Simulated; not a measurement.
## CdH2O2 (model structure): what the settings do to the optical spectrum

Aim: to see which settings the spectrum of CdH2O2 (model structure) depends on, and what each costs. The cell was made here by substitution or stacking, whether or not such a phase is known.

Calculated with an electronic-structure code; DFT, PBE, plane-wave PAW, default files, scalar-relativistic, independent-particle optical response without local fields.

This is a report of a sequence of runs, with most program output left out.

## Step 1: The structure

The cell holds 5 atoms: 1 Cd, 2 O and 2 H. Its edges and angles: a = 3.442 Å, b = 3.442 Å, c = 32.406 Å, α = 90.0°, β = 90.0°, γ = 120.0°. All Zn replaced by Cd in a single layer of ZnH2O2. Vacuum lies along c. The height across the vacuum is the one that the program set for its solve, not the one typed.

## Step 2: Relaxation

The structure was built or cut out here, so it is relaxed before any spectrum is computed.

This step: DFT, PBE, plane-wave PAW, default files, scalar-relativistic, relaxation.

Input file input.yaml:

```yaml
crystal:
  lattice:
    - [3.44229205, 0.0, 0.0]
    - [-1.72114602, 2.98111236, 0.0]
    - [0.0, 0.0, 20.0492705]
  atoms:
    - { symbol: Cd, position: [0.33333333, 0.66666667, 0.5] }
    - { symbol: O, position: [0.0, 0.0, 0.55557761] }
    - { symbol: O, position: [0.66666667, 0.33333333, 0.44442239] }
    - { symbol: H, position: [0.0, 0.0, 0.60731041] }
    - { symbol: H, position: [0.66666667, 0.33333333, 0.39268959] }
  periodic: [true, true, false]
kpoints:
  mp_grid: { grid: [9, 9, 1] }
scf:
  occupations: { method: fermi_dirac, width: 0.05 }
hamiltonian:
  xc: pbe
  pseudopotentials: { kind: paw }
output:
  forces: true
  stress: true
relax:
  f_tol: 0.02
  max_steps: 50
  cell: {}
```

Launch:

```sh
$ dft run input.yaml --threads 4 --pin off --max-ram 8192MiB --backend cpu --events-out ev --progress --plain --runs-dir out
```

Run time: 9.3 s. Hardware: 4 threads of Intel Xeon Platinum 8488C (Sapphire Rapids), shared host; peak memory 0.7 GiB.

With the open boundary the program solves in a cell lengthened to 32.4 Å along the normal; volumes below are of that cell.

Step by step:

```csv
step,energy less that of the first step (eV),largest force component (eV/Å),volume (Å³)
1,0.0000,3.0428,332.55
2,-0.2445,0.9209,347.78
3,-0.2613,0.3385,356.06
4,-0.2653,0.0343,355.04
5,-0.2649,0.0309,355.82
6,-0.2651,0.0006,355.53
7*,-0.2864,0.0040,355.53
8,-0.2857,0.0009,358.26
9,-0.2853,0.0004,359.01
10*,-0.2875,0.0005,359.01
```

Relaxation steps marked * repeat the geometry before them on a plane-wave basis chosen anew for their cell, so energy and pressure can jump there.

The run keeps the 12 symmetry operations that it works with, so distortions that break them were not tested.

```csv
cell as run,before,after,change
a (Å),3.442,3.577,+3.9 %
b (Å),3.442,3.577,+3.9 %
```

The atoms that moved most (Å, along periodic axes as changes of fractional coordinates times the final cell, across vacuum about the mean position):

```csv
atom,dx,dy,dz,length
H4,0.000,0.000,-0.090,0.090
H5,0.000,0.000,0.090,0.090
O2,0.000,0.000,-0.021,0.021
O3,0.000,0.000,0.021,0.021
```

The relaxation ends with a largest force component of 4.6e-4 eV/Å.

## Step 3: Spectrum

With the density converged, the vertical transitions are summed over the zone.

This step: DFT, PBE, plane-wave PAW, default files, scalar-relativistic, independent-particle optical response without local fields.

Input file input.yaml:

```yaml
crystal:
  lattice:
    - [3.5766422411, -3.0e-09, 0.0]
    - [-1.7883211179, 3.0974630425, 0.0]
    - [0.0, 0.0, 19.12]
  atoms:
    - { symbol: Cd, position: [0.3333333333, 0.6666666667, 0.5] }
    - { symbol: O, position: [0.0, 0.0, 0.5571676281] }
    - { symbol: O, position: [0.6666666667, 0.3333333333, 0.4428323719] }
    - { symbol: H, position: [0.0, 0.0, 0.60780676] }
    - { symbol: H, position: [0.6666666667, 0.3333333333, 0.39219324] }
kpoints:
  mp_grid: { grid: [9, 9, 1] }
scf:
  occupations: { method: fixed }
hamiltonian:
  xc: pbe
  pseudopotentials: { kind: paw }
output:
  optics:
    e_range: [0, 12]
    de: 0.05
    sigma: 0.15
    nscf_kmesh: { grid: [12, 12, 1] }
    bands: { spectra_wanted_up_to: 12 }
```

Elapsed: 9.3 s, on 4 threads; peak memory 1.1 GiB.

Numbers from this step:

| Item | Value |
| --- | --- |
| static polarisability along x | 1.012 Å |
| onset (0.5 % absorbance, or the direct gap if higher) | 3.053 eV |
| strongest absorbance peak | 11.68 eV |
| peak absorbance | 6.327 % |
| least direct gap on the mesh | 2.294 eV |
| bands summed | 47 |
| spectra valid up to | 16.81 eV |
| program's estimate of the k-sum error in Im epsilon | 0.13 % |
| electrons in the f-sum | 8.416 |

The absorbance of the free sheet, E ∥ x or y has structure finer than the step of the table below, so its rows give means over 0.25 eV, whole bins alone (the curve runs from 0 to 12 eV). Peaks (eV: height): 3.700: 2.66, 7.800: 5.55, 10.450: 5.77, 11.700: 6.31.

The absorbance of the free sheet, E ∥ x or y by photon energy; means over each step:

photon energy (eV), absorbance of the free sheet, E ∥ x or y (%) and a bar:
```
     2.00       0.00 
     2.25       0.02 
     2.50       0.10 #
     2.75       0.20 #
     3.00       0.44 ##
     3.25       1.66 ########
     3.50       2.43 ############
     3.75       2.60 #############
     4.00       2.34 ############
     4.25       2.09 ##########
     4.50       1.89 #########
     4.75       1.74 #########
     5.00       1.64 ########
     5.25       1.83 #########
     5.50       2.39 ############
     5.75       2.43 ############
     6.00       2.59 #############
     6.25       2.99 ###############
     6.50       2.64 #############
     6.75       2.71 ##############
     7.00       3.36 #################
     7.25       3.60 ##################
     7.50       4.14 #####################
     7.75       5.27 ##########################
     8.00       4.65 #######################
     8.25       4.02 ####################
     8.50       4.28 #####################
     8.75       4.25 #####################
     9.00       3.99 ####################
     9.25       3.60 ##################
     9.50       3.55 ##################
     9.75       3.75 ###################
    10.00       3.72 ###################
    10.25       4.58 #######################
    10.50       5.47 ###########################
    10.75       3.77 ###################
    11.00       3.32 #################
    11.25       4.51 #######################
    11.50       5.59 ############################
    11.75       6.01 ##############################
```

## Step 4: Biaxial strain, x +6.0 %, y +6.0 %

How does the response follow a deformation of the cell?

input.yaml, as its differences from that of step 3:

```diff
@@ -2,4 +2,4 @@
   lattice:
-    - [3.5766422411, -3.0e-09, 0.0]
-    - [-1.7883211179, 3.0974630425, 0.0]
+    - [3.7912407755, -3.2e-09, 0.0]
+    - [-1.895620385, 3.2833108251, 0.0]
     - [0.0, 0.0, 19.12]
@@ -12,3 +12,3 @@
 kpoints:
-  mp_grid: { grid: [9, 9, 1] }
+  mp_grid: { grid: [8, 8, 1] }
 scf:
```

Elapsed: 11 s, on 4 threads; peak memory 1.1 GiB.

This step gave:

- static polarisability along x: 1.067 Å
- onset (0.5 % absorbance, or the direct gap if higher): 2.642 eV
- strongest absorbance peak: 10.21 eV
- peak absorbance: 6.102 %
- least direct gap on the mesh: 2.227 eV
- bands summed: 48
- spectra valid up to: 16.59 eV
- program's estimate of the k-sum error in Im epsilon: 0.12 %
- electrons in the f-sum: 8.024

The atoms keep their fractional positions in the strained cell; they aren't relaxed.

The absorbance of the free sheet has structure finer than the step of the table below, so its rows give means over 0.25 eV, whole bins alone (the curve runs from 0 to 12 eV). Peaks (eV: height): base run 3.700: 2.66, 7.800: 5.55, 10.450: 5.77, 11.700: 6.31; biaxial strain, x +6.0 %, y +6.0 % 6.750: 5.94, 10.200: 6.10, 11.550: 5.17.

The runs together. Absorbance of the free sheet against photon energy; means over each step:

```csv
photon energy (eV),base run (%),"biaxial strain, x +6.0 %, y +6.0 % (%)"
1.75,0,0
2.00,2.9e-4,0.00200
2.25,0.0184,0.0555
2.50,0.103,0.238
2.75,0.200,1.20
3.00,0.436,2.27
3.25,1.66,2.19
3.50,2.43,2.03
3.75,2.60,2.00
4.00,2.34,2.43
4.25,2.09,2.45
4.50,1.89,2.25
4.75,1.74,2.12
5.00,1.64,2.05
5.25,1.83,2.08
5.50,2.39,2.24
5.75,2.43,2.81
6.00,2.59,3.61
6.25,2.99,4.28
6.50,2.64,4.59
6.75,2.71,5.57
7.00,3.36,3.66
7.25,3.60,2.89
7.50,4.14,2.89
7.75,5.27,2.94
8.00,4.65,2.85
8.25,4.02,3.08
8.50,4.28,3.23
8.75,4.25,2.82
9.00,3.99,2.89
9.25,3.60,3.13
9.50,3.55,3.66
9.75,3.75,3.81
10.00,3.72,4.90
10.25,4.58,5.72
10.50,5.47,3.92
10.75,3.77,3.37
11.00,3.32,3.34
11.25,4.51,4.07
11.50,5.59,5.02
11.75,6.01,4.19
```

The static polarisability goes from 1.01 to 1.07 Å, the least direct gap goes from 2.29 to 2.23 eV and the onset goes from 3.05 to 2.64 eV, at about the same cost.

## Step 5: Uniaxial strain, x +6.0 %

Deforming the cell changes overlaps and with them gaps and oscillator strengths.

input.yaml, as its differences from that of step 4:

```diff
@@ -2,4 +2,4 @@
   lattice:
-    - [3.7912407755, -3.2e-09, 0.0]
-    - [-1.895620385, 3.2833108251, 0.0]
+    - [3.7912407755, -3.0e-09, 0.0]
+    - [-1.895620385, 3.0974630425, 0.0]
     - [0.0, 0.0, 19.12]
@@ -12,3 +12,3 @@
 kpoints:
-  mp_grid: { grid: [8, 8, 1] }
+  mp_grid: { grid: [9, 9, 1] }
 scf:
```

It took 20 s on 4 threads; peak memory 1.1 GiB; 75 s of CPU time.

Numbers from this step:

* static polarisability along x: 1.036 Å
* onset (0.5 % absorbance, or the direct gap if higher): 2.871 eV
* strongest absorbance peak: 7.433 eV
* peak absorbance: 5.952 %
* least direct gap on the mesh: 2.246 eV
* spectra valid up to: 16.75 eV
* program's estimate of the k-sum error in Im epsilon: 0.09 %
* electrons in the f-sum: 8.270

The atoms keep their fractional positions in the strained cell; they aren't relaxed.

The static polarisability goes from 1.01 to 1.04 Å, the least direct gap goes from 2.29 to 2.25 eV and the onset goes from 3.05 to 2.87 eV, at 2.1 times the base run's time.

## Step 6: Cost and result

Times are for 4 threads of Intel Xeon Platinum 8488C (Sapphire Rapids), shared host. Results by setting:

```csv
no.,run,static polarisability along x (Å),"onset (0.5 % absorbance, or the direct gap if higher) (eV)",least direct gap on the mesh (eV),time,memory (GiB)
1,spectrum,1.012,3.053,2.294,9.3 s,1.1
2,"biaxial strain, x +6.0 %, y +6.0 %",1.067,2.642,2.227,11 s,1.1
3,"uniaxial strain, x +6.0 %",1.036,2.871,2.246,20 s,1.1
```

## Step 7: What came out

```yaml
static_polarisability_along_x: 1.01 Å
onset_0p5_absorbance_or_the_direct_gap_if_higher: 3.05 eV
strongest_absorbance_peak: 11.7 eV
peak_absorbance: 6.33 %
```

The static polarisability moves most in “biaxial strain, x +6.0 %, y +6.0 %” (+5 %) and “uniaxial strain, x +6.0 %” (+2 %). The absorbance passes 0.5 % only at 3.05 eV, 0.76 eV above the least direct gap: the lowest transitions are weak or forbidden for this polarisation, or few states take part. Across the runs of step 6 the static polarisability along x runs from 1.01 Å (spectrum) to 1.07 Å (biaxial strain, x +6.0 %, y +6.0 %), while the wall time spans a factor of 2.1. Excitons and phonon-assisted transitions are missing, and so are local fields; PBE gaps are as a rule too small, which pulls the onset down and the polarisability up. In the base run ε includes the program's bounded estimate of what the bands above those summed add. In the base run the cell is 19.1 Å high, and the in-plane polarisability is (ε − 1) times that height over 4π; a run in another cell uses its own height.

[Logs are printed without paths, hosts, clocks, repeated set-up lines and the standing remarks that a program may print on its own settings, such as how far it seeks lower states.]

[Hosts, paths, dates, database ids (printed as entryN), source tags and the programs' standing remarks are cut or masked in the printed files.]
